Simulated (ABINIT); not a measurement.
# LiTaO3 (R3c): G0W0 with ABINIT, start to end, part 2 of 3

Wanted: ground state, empty states, screening and self-energy for LiTaO3 (R3c).

ABINIT 10.8.3; PBE and many-body steps on it, plane waves. Known limits of the many-body steps: not at the basis limit; no spin-orbit coupling; coarse k mesh.

So far. Step 2 (Ground state): The gap is indirect, with the least direct gap 0.02 eV higher.

## Step 3: Bands along the symmetry lines

Level of this step: DFT, PBE, plane waves, norm-conserving pseudopotentials (ABINIT).

Levels along a band path, at the cheap level, show where the edges lie and whether the meshes to come will hold them.

run.abi

```
acell 3*1.0 Angstrom
rprim 
  2.576999999999 1.487831643701 4.594333333300
  -2.576999999999 1.487831643701 4.594333333300
  -0.000000000000 -2.975663287402 4.594333333300
ntypat 3
znucl 3 73 8
natom 10
typat 1 1 2 2 3 3 3 3 3 3
xred 
  0.280800000000 0.280800000000 0.280800000000
  0.780800000000 0.780800000000 0.780800000000
  0.000900000000 0.000900000000 0.000900000000
  0.500900000000 0.500900000000 0.500900000000
  0.119270000000 0.363700000000 0.726430000000
  0.726430000000 0.119270000000 0.363700000000
  0.363700000000 0.726430000000 0.119270000000
  0.226430000000 0.863700000000 0.619270000000
  0.863700000000 0.619270000000 0.226430000000
  0.619270000000 0.226430000000 0.863700000000
pp_dirpath "pseudos"
pseudos "Li.upf, Ta.upf, O.upf"
ecut 36
iscf -2
irdden 1
kptopt 0
nkpt 31
kpt 
  0.00000000 0.00000000 0.00000000
  -0.12500000 -0.12500000 -0.12500000
  -0.25000000 -0.25000000 -0.25000000
  -0.37500000 -0.37500000 -0.37500000
  -0.50000000 -0.50000000 -0.50000000
  -0.50000000 -0.43414546 -0.56585454
  -0.50000000 -0.36829091 -0.63170909
  -0.50000000 -0.30243636 -0.69756363
  -0.50000000 -0.23658182 -0.76341818
  -0.23658182 0.23658182 -0.50000000
  -0.17743636 0.17743636 -0.50000000
  -0.11829091 0.11829091 -0.50000000
  -0.05914546 0.05914546 -0.50000000
  0.00000000 0.00000000 -0.50000000
  0.00000000 0.00000000 -0.37500000
  0.00000000 0.00000000 -0.25000000
  0.00000000 0.00000000 -0.12500000
  0.00000000 0.00000000 0.00000000
  0.00000000 0.09207273 -0.09207273
  0.00000000 0.18414546 -0.18414546
  0.00000000 0.27621818 -0.27621818
  -0.00000000 0.36829091 -0.36829091
  -0.36829091 0.00000000 -0.63170909
  -0.40121818 0.00000000 -0.59878182
  -0.43414546 0.00000000 -0.56585454
  -0.46707273 0.00000000 -0.53292727
  -0.50000000 0.00000000 -0.50000000
  -0.37500000 0.00000000 -0.37500000
  -0.25000000 0.00000000 -0.25000000
  -0.12500000 0.00000000 -0.12500000
  0.00000000 0.00000000 0.00000000
istwfk *1
nband 48
nbdbuf 9
tolwfr 1e-07
nstep 50
prtwf 0
prtvol 0
indata_prefix "in"
outdata_prefix "out"
tmpdata_prefix "tmp"
```

Command:

```
> OMP_NUM_THREADS=1 mpirun -n 8 abinit run.abi > log
```

Numbers of over 12 decimals in the logs are rounded to 6 here.

The program printed:

```text
.Version 10.8.3 of ABINIT. v10.8.2 released Aug 2026.

 Symmetries : space group R3 c (#161); Bravais hR (rhombohedral)
[... echo of the input left out ...]
== DATASET  1 ==================================================================
-   mpi_nproc: 8, omp_nthreads: 1 (-1 if OMP is not activated)

--- !DatasetInfo
iteration_state: {dtset: 1, }
dimensions: {natom: 10, nkpt: 31, mband: 48, nsppol: 1, nspinor: 1, nspden: 1, mpw: 7380, }
cutoff_energies: {ecut:  36.0, pawecutdg:  -1.0, }
electrons: {nelect:   6.80000000E+01, charge:   0.00000000E+00, occopt:   1.00000000E+00, tsmear:   1.00000000E-02, }

 Real(R)+Recip(G) space primitive vectors, cartesian coordinates (Bohr,Bohr^-1):
 R(1)=  4.8698242  2.8115943  8.6820317  G(1)=  0.1026731  0.0592783  0.0383935
 R(2)= -4.8698242  2.8115943  8.6820317  G(2)= -0.1026731  0.0592783  0.0383935
 R(3)=  0.0000000 -5.6231887  8.6820317  G(3)=  0.0000000 -0.1185567  0.0383935
 Unit cell volume ucvol=  7.1324472E+02 bohr^3
 Angles (23,13,12)=  5.61709503E+01  5.61709503E+01  5.61709503E+01 degrees

 getcut: wavevector=  0.0000  0.0000  0.0000  ngfft=  60  60  60
         ecut(hartree)=     36.000   => boxcut(ratio)=   2.14780

--- Pseudopotential description ------------------------------------------------
- Li Generated using ONCVPSP code by D. R. Hamann
-  3.00000   3.00000  171031                  znucl, zion, pspdat
12 -101130 1 -1 1944                          pspcod,pspxc,lmax,lloc,mmax
     nproj     2     2     0     0
  pspatm : epsatm=    2.74360059
         --- l  ekb(1:nproj) -->
             0   -4.951544   -1.544797
             1   -2.250661   -0.474685
 pspatm: atomic psp has been read  and splines computed

- Ta Generated using ONCVPSP code by D. R. Hamann
- 73.00000  13.00000  171031                  znucl, zion, pspdat
12 -101130 3 -1 1450                          pspcod,pspxc,lmax,lloc,mmax
     nproj     2     2     2     2
  pspatm : epsatm=   21.68614695
         --- l  ekb(1:nproj) -->
             0   11.105324    1.407094
[...]
pspatm: atomic psp has been read  and splines computed

- O Generated using ONCVPSP code by D. R. Hamann
-  8.00000   6.00000  171031                  znucl, zion, pspdat
12 -101130 2 -1 936                           pspcod,pspxc,lmax,lloc,mmax
     nproj     2     2     1     0
  pspatm : epsatm=    6.19545534
         --- l  ekb(1:nproj) -->
[...]
2   -1.331955
 pspatm: atomic psp has been read  and splines computed

--------------------------------------------------------------------------------

================================================================================
 prteigrs : about to open file out_EIG
 Non-SCF case, kpt    1 (  0.00000  0.00000  0.00000), residuals and eigenvalues=
  3.81E-08  4.11E-08  3.12E-08  1.52E-08  2.36E-08  8.87E-08  5.55E-08  2.58E-08
[...]
4.8910E-01  5.4301E-01  5.8181E-01  5.8205E-01  6.2528E-01  6.2998E-01

--- !ResultsGS
iteration_state: {dtset: 1, }
comment   : Summary of ground state results
lattice_vectors:
- [  4.8698242,   2.8115943,   8.6820317, ]
- [ -4.8698242,   2.8115943,   8.6820317, ]
- [ -0.0000000,  -5.6231887,   8.6820317, ]
lattice_lengths: [  10.34398,   10.34398,   10.34398, ]
lattice_angles: [ 56.171,  56.171,  56.171, ] # degrees, (23, 13, 12)
lattice_volume:   7.1324472E+02
convergence: {deltae:  0.000E+00, res2:  0.000E+00, residm:  9.997E-08, diffor:  0.000E+00, }
etotal    :  -2.44361160E+02
entropy   :   0.00000000E+00
fermie    :   1.58381144E-01
cartesian_stress_tensor: null
pressure_GPa: null
xred      :
- [  2.8080E-01,   2.8080E-01,   2.8080E-01, Li]
- [  7.8080E-01,   7.8080E-01,   7.8080E-01, Li]
- [  9.0000E-04,   9.0000E-04,   9.0000E-04, Ta]
- [  5.0090E-01,   5.0090E-01,   5.0090E-01, Ta]
- [  1.1927E-01,   3.6370E-01,   7.2643E-01,  O]
- [  7.2643E-01,   1.1927E-01,   3.6370E-01,  O]
- [  3.6370E-01,   7.2643E-01,   1.1927E-01,  O]
- [  2.2643E-01,   8.6370E-01,   6.1927E-01,  O]
- [  8.6370E-01,   6.1927E-01,   2.2643E-01,  O]
- [  6.1927E-01,   2.2643E-01,   8.6370E-01,  O]
cartesian_forces: null
force_length_stats: {min: null, max: null, mean: null, }

 Integrated electronic density in atomic spheres:
 ------------------------------------------------
 Atom  Sphere_radius  Integrated_density
[...]
================================================================================

 ----iterations are completed or convergence reached----

 Mean square residual over all n,k,spin=   51.018E-09; max=  99.973E-09
 reduced coordinates (array xred) for   10 atoms
[...]
0.863700000000      0.619270000000      0.226430000000
       0.619270000000      0.226430000000      0.863700000000

 cartesian coordinates (angstrom) at end:
    1     -0.000000    -0.000000     3.870266
    2      0.000000     0.000000    10.761766
    3     -0.000000    -0.000000     0.012405
[...]
9      0.629896     1.532630     7.853553
   10      1.012349    -1.311821     7.853553
 length scales=  1.889726125908  1.889726125908  1.889726125908 bohr
              =  1.000000000000  1.000000000000  1.000000000000 angstroms
 prteigrs : about to open file out_EIG
 Eigenvalues (hartree) for nkpt=  31  k points:
 kpt#   1, nband= 48, wtk=  1.00000, kpt=  0.0000  0.0000  0.0000 (reduced coord)
[...]
kpt#   2, nband= 48, wtk=  1.00000, kpt= -0.1250 -0.1250 -0.1250 (reduced coord)
[...]
kpt#   3, nband= 48, wtk=  1.00000, kpt= -0.2500 -0.2500 -0.2500 (reduced coord)
[...]
kpt#  30, nband= 48, wtk=  1.00000, kpt= -0.1250  0.0000 -0.1250 (reduced coord)
[...]
kpt#  31, nband= 48, wtk=  1.00000, kpt=  0.0000  0.0000  0.0000 (reduced coord)
[...]
0.15764    0.15764    0.30279    0.30279    0.31527    0.37741    0.37741    0.39748
   0.41669    0.48910    0.48910    0.54301    0.58181    0.58205    0.62528    0.62998

== END DATASET(S) ==============================================================
================================================================================

 -outvars: echo values of variables after computation  --------
            nband          48
             nkpt          31
          spgroup         161
 [... the other variables as echoed above ...]

 Calculation completed.
```

Elapsed: 30 s, on 8 MPI ranks of Arm Neoverse V2, shared host; peak memory 0.81 GiB; 4 min of CPU time.

Numbers from this step:

```
gap                        : 3.931 eV
k of the valence top       : -0.125, -0.125, -0.125
k of the conduction bottom : 0, 0, 0
least direct gap           : 3.950 eV
```

The gap is 3.931 eV, +0.002 eV from the run before at this level.

The electronic bands at the labelled points (eV, zero at the top of the highest filled band):

```csv
point,band 31,band 32,band 33,band 34,band 35,band 36,band 37,band 38
Γ,-0.49,-0.37,-0.02,-0.02,3.93,3.93,4.27,5.96
halfway,-0.52,-0.52,-0.02,-0.02,4.53,4.53,4.58,6.07
T,-0.29,-0.29,-0.29,-0.29,5.29,5.29,5.57,5.57
halfway,-0.57,-0.57,-0.28,-0.28,4.87,4.87,5.45,5.45
H2,-0.69,-0.69,-0.30,-0.30,4.48,4.48,5.32,5.32
jump to H0,-0.69,-0.69,-0.30,-0.30,4.48,4.48,5.32,5.32
halfway,-0.47,-0.47,-0.21,-0.21,4.47,4.47,5.39,5.39
L,-0.35,-0.35,-0.24,-0.24,4.71,4.71,5.37,5.37
halfway,-0.41,-0.35,-0.18,-0.07,4.20,4.24,4.64,5.87
Γ,-0.49,-0.37,-0.02,-0.02,3.93,3.93,4.27,5.96
halfway,-0.45,-0.34,-0.29,-0.03,4.25,4.53,4.66,5.57
S0,-0.82,-0.51,-0.43,-0.15,4.12,4.65,5.30,5.36
jump to S2,-0.82,-0.51,-0.43,-0.15,4.12,4.65,5.30,5.36
halfway,-0.84,-0.64,-0.41,-0.20,4.00,4.63,5.26,5.32
F,-0.87,-0.57,-0.44,-0.25,3.99,4.63,5.22,5.29
halfway,-0.56,-0.40,-0.21,-0.10,4.01,4.64,4.81,5.42
Γ,-0.49,-0.37,-0.02,-0.02,3.93,3.93,4.27,5.96
```

## Step 4: Empty states on the mesh, 2×2×2 mesh, 569 bands

The sums over transitions need many empty states on a uniform mesh; this step solves for them.

run.abi

```
acell 3*1.0 Angstrom
rprim 
  2.576999999999 1.487831643701 4.594333333300
  -2.576999999999 1.487831643701 4.594333333300
  -0.000000000000 -2.975663287402 4.594333333300
ntypat 3
znucl 3 73 8
natom 10
typat 1 1 2 2 3 3 3 3 3 3
xred 
  0.280800000000 0.280800000000 0.280800000000
  0.780800000000 0.780800000000 0.780800000000
  0.000900000000 0.000900000000 0.000900000000
  0.500900000000 0.500900000000 0.500900000000
  0.119270000000 0.363700000000 0.726430000000
  0.726430000000 0.119270000000 0.363700000000
  0.363700000000 0.726430000000 0.119270000000
  0.226430000000 0.863700000000 0.619270000000
  0.863700000000 0.619270000000 0.226430000000
  0.619270000000 0.226430000000 0.863700000000
pp_dirpath "pseudos"
pseudos "Li.upf, Ta.upf, O.upf"
ecut 36
ngkpt 2 2 2
nshiftk 1
shiftk 0 0 0
kptopt 1
chksymbreak 0
iscf -2
irdden 1
istwfk *1
nband 569
nbdbuf 50
tolwfr 1e-09
nstep 60
prtvol 0
indata_prefix "in"
outdata_prefix "out"
tmpdata_prefix "tmp"
```

Command:

```
> OMP_NUM_THREADS=2 mpirun -n 4 abinit run.abi > log
```

The program printed:

```text
.Version 10.8.3 of ABINIT. v10.8.2 released Aug 2026.

 Symmetries : space group R3 c (#161); Bravais hR (rhombohedral)
[... echo of the input left out ...]
== DATASET  1 ==================================================================
-   mpi_nproc: 4, omp_nthreads: 2 (-1 if OMP is not activated)

--- !DatasetInfo
iteration_state: {dtset: 1, }
dimensions: {natom: 10, nkpt: 4, mband: 569, nsppol: 1, nspinor: 1, nspden: 1, mpw: 7372, }
cutoff_energies: {ecut:  36.0, pawecutdg:  -1.0, }
electrons: {nelect:   6.80000000E+01, charge:   0.00000000E+00, occopt:   1.00000000E+00, tsmear:   1.00000000E-02, }

 Real(R)+Recip(G) space primitive vectors, cartesian coordinates (Bohr,Bohr^-1):
 R(1)=  4.8698242  2.8115943  8.6820317  G(1)=  0.1026731  0.0592783  0.0383935
 R(2)= -4.8698242  2.8115943  8.6820317  G(2)= -0.1026731  0.0592783  0.0383935
 R(3)=  0.0000000 -5.6231887  8.6820317  G(3)=  0.0000000 -0.1185567  0.0383935
 Unit cell volume ucvol=  7.1324472E+02 bohr^3
 Angles (23,13,12)=  5.61709503E+01  5.61709503E+01  5.61709503E+01 degrees

 getcut: wavevector=  0.0000  0.0000  0.0000  ngfft=  60  60  60
         ecut(hartree)=     36.000   => boxcut(ratio)=   2.14780

--- Pseudopotential description ------------------------------------------------
- Li Generated using ONCVPSP code by D. R. Hamann
-  3.00000   3.00000  171031                  znucl, zion, pspdat
12 -101130 1 -1 1944                          pspcod,pspxc,lmax,lloc,mmax
     nproj     2     2     0     0
  pspatm : epsatm=    2.74360059
         --- l  ekb(1:nproj) -->
             0   -4.951544   -1.544797
             1   -2.250661   -0.474685
 pspatm: atomic psp has been read  and splines computed

- Ta Generated using ONCVPSP code by D. R. Hamann
- 73.00000  13.00000  171031                  znucl, zion, pspdat
12 -101130 3 -1 1450                          pspcod,pspxc,lmax,lloc,mmax
     nproj     2     2     2     2
  pspatm : epsatm=   21.68614695
         --- l  ekb(1:nproj) -->
             0   11.105324    1.407094
[...]
pspatm: atomic psp has been read  and splines computed

- O Generated using ONCVPSP code by D. R. Hamann
-  8.00000   6.00000  171031                  znucl, zion, pspdat
12 -101130 2 -1 936                           pspcod,pspxc,lmax,lloc,mmax
     nproj     2     2     1     0
  pspatm : epsatm=    6.19545534
         --- l  ekb(1:nproj) -->
[...]
2   -1.331955
 pspatm: atomic psp has been read  and splines computed

--------------------------------------------------------------------------------

================================================================================
 prteigrs : about to open file out_EIG
 Non-SCF case, kpt    1 (  0.00000  0.00000  0.00000), residuals and eigenvalues=
  2.33E-11  8.39E-10  6.28E-11  5.24E-11  2.57E-11  7.47E-10  9.48E-10  2.48E-11
[...]
-2.3013E+00 -2.3011E+00 -1.4078E+00 -1.4077E+00 -1.0757E+00 -1.0757E+00
 -1.0745E+00 -1.0715E+00 -1.0715E+00 -1.0696E+00 -4.7852E-01 -4.4571E-01
 -4.4571E-01 -4.0984E-01 -4.0433E-01 -4.0433E-01 -1.4709E-02 -1.2633E-02
[...]
5.9353E+00  5.9353E+00  5.9548E+00  5.9733E+00  5.9733E+00  5.9986E+00
  6.0167E+00  6.0169E+00  6.0434E+00  6.0596E+00  6.0667E+00  6.0679E+00
  6.0705E+00  6.0755E+00  6.0806E+00  6.1032E+00  6.1495E+00
 prteigrs : prtvol=0 or 1, do not print more k-points.

--- !ResultsGS
iteration_state: {dtset: 1, }
comment   : Summary of ground state results
lattice_vectors:
- [  4.8698242,   2.8115943,   8.6820317, ]
- [ -4.8698242,   2.8115943,   8.6820317, ]
- [ -0.0000000,  -5.6231887,   8.6820317, ]
lattice_lengths: [  10.34398,   10.34398,   10.34398, ]
lattice_angles: [ 56.171,  56.171,  56.171, ] # degrees, (23, 13, 12)
lattice_volume:   7.1324472E+02
convergence: {deltae:  0.000E+00, res2:  0.000E+00, residm:  9.988E-10, diffor:  0.000E+00, }
etotal    :  -2.44361160E+02
entropy   :   0.00000000E+00
fermie    :   1.58381144E-01
cartesian_stress_tensor: null
pressure_GPa: null
xred      :
- [  2.8080E-01,   2.8080E-01,   2.8080E-01, Li]
- [  7.8080E-01,   7.8080E-01,   7.8080E-01, Li]
- [  9.0000E-04,   9.0000E-04,   9.0000E-04, Ta]
- [  5.0090E-01,   5.0090E-01,   5.0090E-01, Ta]
- [  1.1927E-01,   3.6370E-01,   7.2643E-01,  O]
- [  7.2643E-01,   1.1927E-01,   3.6370E-01,  O]
- [  3.6370E-01,   7.2643E-01,   1.1927E-01,  O]
- [  2.2643E-01,   8.6370E-01,   6.1927E-01,  O]
- [  8.6370E-01,   6.1927E-01,   2.2643E-01,  O]
- [  6.1927E-01,   2.2643E-01,   8.6370E-01,  O]
cartesian_forces: null
force_length_stats: {min: null, max: null, mean: null, }

 Integrated electronic density in atomic spheres:
 ------------------------------------------------
 Atom  Sphere_radius  Integrated_density
[...]
================================================================================

 ----iterations are completed or convergence reached----

 Mean square residual over all n,k,spin=   39.388E-11; max=  99.881E-11
 reduced coordinates (array xred) for   10 atoms
[...]
0.863700000000      0.619270000000      0.226430000000
       0.619270000000      0.226430000000      0.863700000000

 cartesian coordinates (angstrom) at end:
    1     -0.000000    -0.000000     3.870266
    2      0.000000     0.000000    10.761766
    3     -0.000000    -0.000000     0.012405
[...]
9      0.629896     1.532630     7.853553
   10      1.012349    -1.311821     7.853553
 length scales=  1.889726125908  1.889726125908  1.889726125908 bohr
              =  1.000000000000  1.000000000000  1.000000000000 angstroms
 prteigrs : about to open file out_EIG
 Eigenvalues (hartree) for nkpt=   4  k points:
 kpt#   1, nband=569, wtk=  0.12500, kpt=  0.0000  0.0000  0.0000 (reduced coord)
[...]
5.93526    5.93526    5.95477    5.97327    5.97329    5.99860    6.01674    6.01688
   6.04339    6.05960    6.06669    6.06793    6.07051    6.07545    6.08058    6.10322
   6.14954
 prteigrs : prtvol=0 or 1, do not print more k-points.

== END DATASET(S) ==============================================================
================================================================================

 -outvars: echo values of variables after computation  --------
            nband         569
             nkpt           4
          spgroup         161
 [... the other variables as echoed above ...]

 Calculation completed.
```

It took 3.6 min on 4 MPI ranks; peak memory 0.68 GiB.

This step gave:

```yaml
gap: 3.950 eV
k_of_the_valence_top: 0, 0, 0
k_of_the_conduction_bottom: 0, 0, 0
least_direct_gap: 3.950 eV
k_points_computed: 4
lowest_point_of_the_top_converged_band_above_the_valence_top: 149.2150 eV
```

On this mesh the gap is 3.950 eV.

## Step 5: Screening, 2×2×2 mesh, 519 bands, screening to 201.4 eV

The RPA dielectric matrix is built and inverted for each q.

This step: RPA screening on PBE, plane waves, norm-conserving pseudopotentials.

run.abi, as its differences from that of step 4:

```diff
@@ -28,10 +28,11 @@
 chksymbreak 0
-iscf -2
-irdden 1
 istwfk *1
-nband 569
-nbdbuf 50
-tolwfr 1e-09
-nstep 60
-prtvol 0
+occopt 1
+irdwfk 1
+optdriver 3
+nband 519
+ecuteps 7.4
+inclvkb 2
+awtr 1
+symchi 1
 indata_prefix "in"
```

Command:

```
> OMP_NUM_THREADS=1 mpirun -n 8 abinit run.abi > log
```

The program printed:

```text
.Version 10.8.3 of ABINIT. v10.8.2 released Aug 2026.

 Symmetries : space group R3 c (#161); Bravais hR (rhombohedral)
[... echo of the input left out ...]
== DATASET  1 ==================================================================
-   mpi_nproc: 8, omp_nthreads: 1 (-1 if OMP is not activated)

--- !DatasetInfo
iteration_state: {dtset: 1, }
dimensions: {natom: 10, nkpt: 4, mband: 519, nsppol: 1, nspinor: 1, nspden: 1, mpw: 7372, }
cutoff_energies: {ecut:  36.0, pawecutdg:  -1.0, }
electrons: {nelect:   6.80000000E+01, charge:   0.00000000E+00, occopt:   1.00000000E+00, tsmear:   1.00000000E-02, }

 SCREENING: Calculation of the susceptibility and dielectric matrices

 Based on a program developped by R.W. Godby, V. Olevano, G. Onida, and L. Reining.
 Incorporated in ABINIT by V. Olevano, G.-M. Rignanese, and M. Torrent.
.Using double precision arithmetic ; gwpc =  8

[... cell and pseudopotentials left out ...]
--------------------------------------------------------------------------------

 ==== K-mesh for the wavefunctions ====
 Number of points in the irreducible wedge :     4
[... list of points left out ...]
 Together with  6 symmetry operations and time-reversal symmetry
 yields     8 points in the full Brillouin Zone.

 ==== Q-mesh for the screening function ====
 Number of points in the irreducible wedge :     4
[... list of points left out ...]
 Together with  6 symmetry operations and time-reversal symmetry
 yields     8 points in the full Brillouin Zone.

 setmesh: FFT mesh size selected  =    48x   48x   48
          total number of points  =       110592

 vcoul_init : cutoff-mode = AUXILIARY_FUNCTION
 q-points for optical limit:   1
     1)      0.000010    0.000020    0.000030

- screening: taking advantage of time-reversal symmetry
- Maximum band index for partially occupied states nbvw = 34
- Remaining bands to be divided among processors   nbcw = 485
- Number of bands treated by each node ~60

 Number of electrons calculated from density =   68.0000; Expected =   68.0000
 average of density, n =  0.095339
 r_s =    1.3579
 omega_plasma =   29.7845 [eV]

 calculating chi0 at frequencies [eV] :
  1    0.000000E+00    0.000000E+00
  2    0.000000E+00    2.978453E+01

--------------------------------------------------------------------------------
  q-point number  1        q = ( 0.000000, 0.000000, 0.000000) [r.l.u.]
--------------------------------------------------------------------------------
[... chi0 elements left out ...]
 For q-point:  0.000010 0.000020 0.000030
  dielectric constant =   5.0327
  dielectric constant without local fields =   5.4897

  Average fulfillment of the sum rule on Im[epsilon] for q-point    1 :     89.53  [%]
[... wings left out ...]
  q-point number  2        q = ( 0.500000, 0.000000, 0.000000) [r.l.u.]
--------------------------------------------------------------------------------
[... chi0 elements left out ...]
  Average fulfillment of the sum rule on Im[epsilon] for q-point    2 :     91.86  [%]

 [... 2 further q-points ...]
```

Run time: 2.8 min. Hardware: 8 MPI ranks; peak memory 7.1 GiB.

Numbers from this step:

```yaml
eps_infinity_with_local_fields_on_this_mesh_along_the_program_s_q_direction: 5.033
the_same_without_local_fields: 5.490
plasma_frequency: 29.78 eV
plane_waves_in_the_screening_matrix: 683
```

Local fields lower ε∞ by 8 %. On a Γ-centred mesh this coarse the value itself is usually too large, while a short band sum pulls it down.

[end of part 2 of 3]

[Paths, hosts, dates, memory and timing lines, banners, echoed tables and standing remarks are left out of the program output.]

[Logs are printed without paths, hosts, clocks, repeated set-up lines and the standing remarks that a program may print on its own settings, such as how far it seeks lower states.]

[Runs of the session that timed out or met a known fault of the program may be left out.]

[Hosts, paths, dates, database ids (printed as entryN), source tags and the programs' standing remarks are cut or masked in the printed files.]

[G0W0 gaps are taken among the corrected bands and points alone; a level outside them can change the order at an edge.]

[Where the unnamed code stands beside ABINIT at settings called matched, ABINIT's density can come from a denser mesh and the files from another edition; pairs whose starting gaps differed by over 0.03 eV were left out, so agreement reads better than it is.]
